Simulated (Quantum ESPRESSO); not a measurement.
# CsH: vibrational entropy S against temperature, fitted and tested on a withheld row

The database entry behind the starting cell differs from later determinations by our own check (0.1 to 0.3 % short, probably kX units), so it need not match the best structure at ambient conditions.

System: CsH, 1 Cs and 1 H in the cell, space group Fm-3m. Cell as run: a = 4.309, b = 4.309, c = 4.309 Å, angles 60.0, 60.0, 60.0°, 2 atoms. From the study “CsH (Fm-3m): interpolated phonons against the q mesh”.

Method: DFT LDA, scalar-relativistic, plane waves, PseudoDojo norm-conserving pseudopotentials (Quantum ESPRESSO 7.5). Settings shared by all rows: cutoff 74 Ry, 6×6×6 k-mesh, fixed occupations, 2×2×2 q-mesh, acoustic sum rule “simple”, DOS mesh 13×13×13. The two densest meshes still part, so the bands between solved points are not converged. Each mesh is exact only on its own points: even meshes hold the zone-boundary points at one half, odd ones interpolate them. These are harmonic frequencies at zero temperature: anharmonic shifts and linewidths and thermal expansion are left out. Spin-orbit coupling is left out, which can matter for the heavy elements here.

Harmonic thermodynamic functions per atom, summed over the density of states scaled to three modes an atom; melting is ignored.

Results; the value marked ? is withheld:

```
temperature (K)  vibrational entropy S (J/mol-atom/K)
              0                                  0.00
             50                                 10.96
            100                                 19.04
            200                                 28.64
            300                                     ?
            400                                 41.72
            500                                 46.62
            600                                 50.78
            700                                 54.39
            800                                 57.56
            900                                 60.39
           1000                                 62.94
```

Q: Choose a law, fit it, and give the withheld vibrational entropy S (temperature = 300 K).

**Law.** At high temperature the harmonic entropy is S = 3R [ln(T/θ₀) + 1] + b/T², with kθ₀ the geometric mean of ħω, so S − 3R ln T is a straight line in 1/T² (3R = 24.943 J/(mol K), T in K). Only rows from 300 K up are used. In symbols, S − 3R ln T = c0 + c1 (10⁴/T²), with vibrational entropy S in J/mol-atom/K.

**Fit.** Least squares on 7 rows: the means are 0.026951 for 10⁴/T² and -108.82 for S − 3R ln T; the sums about the means are Sxx = 0.00210642 and Sxy = 0.0657533. So c1 = Sxy/Sxx = 31.2156 and c0 = -108.82 − c1 × 0.026951 = -109.662.

```
temperature (K)    10⁴/T²  S − 3R ln T  computed     fit  computed − fit
            400    0.0625    -107.7275     41.72  41.736          -0.016
            500      0.04    -108.3935     46.62  46.600           0.020
            600  0.027778    -108.7812     50.78  50.766           0.014
            700  0.020408    -109.0162     54.39  54.381           0.009
            800  0.015625    -109.1769     57.56  57.563          -0.003
            900  0.012346    -109.2849     60.39  60.398          -0.008
           1000      0.01    -109.3629     62.94  62.953          -0.013
```

The intercept is 3R (1 − ln θ₀), so θ₀ = exp(1 − c0/3R) = 221 K, or 153 cm⁻¹.

**Prediction.** At temperature = 300 K, 10⁴/T² = 0.11111, the fit gives S − 3R ln T = -106.1936, so the law predicts 36.078 J/mol-atom/K. The computed value is 35.85 J/mol-atom/K, 0.228 below the prediction (0.6 % of it). The row lies beyond the fitted rows, so this is an extrapolation.

So the prediction fails: the law follows the fitted rows but not this one.

Wall times in the study that this comes from, which may hold more runs than are used here (LDA, CsH, 2 atoms, k-mesh 6×6×6, cutoff 74 Ry), on shared hosts:

| program | run | q-mesh | hardware | wall time |
| --- | --- | --- | --- | --- |
| Quantum ESPRESSO's pw.x | SCF | – | 2 MPI ranks of Intel Xeon Platinum 8559C (Emerald Rapids) | 7.5 s |
| Quantum ESPRESSO's ph.x | phonons by linear response | 2×2×2 | 2 MPI ranks of Intel Xeon Platinum 8559C (Emerald Rapids) | 5.7 min |
| Quantum ESPRESSO's matdyn.x | phonon density of states | 2×2×2 | 1 thread of Intel Xeon Platinum 8559C (Emerald Rapids) | 7.7 s |

Each time is that of one step. Some steps read the files of earlier runs, which need not all be listed here.

[Host names and launcher messages were left out of these logs when they were recorded.]

[Logs are printed without paths, hosts, clocks, repeated set-up lines and the standing remarks that a program may print on its own settings, such as how far it seeks lower states.]

[Hosts, paths, dates, database ids (printed as entryN), source tags and the programs' standing remarks are cut or masked in the printed files.]
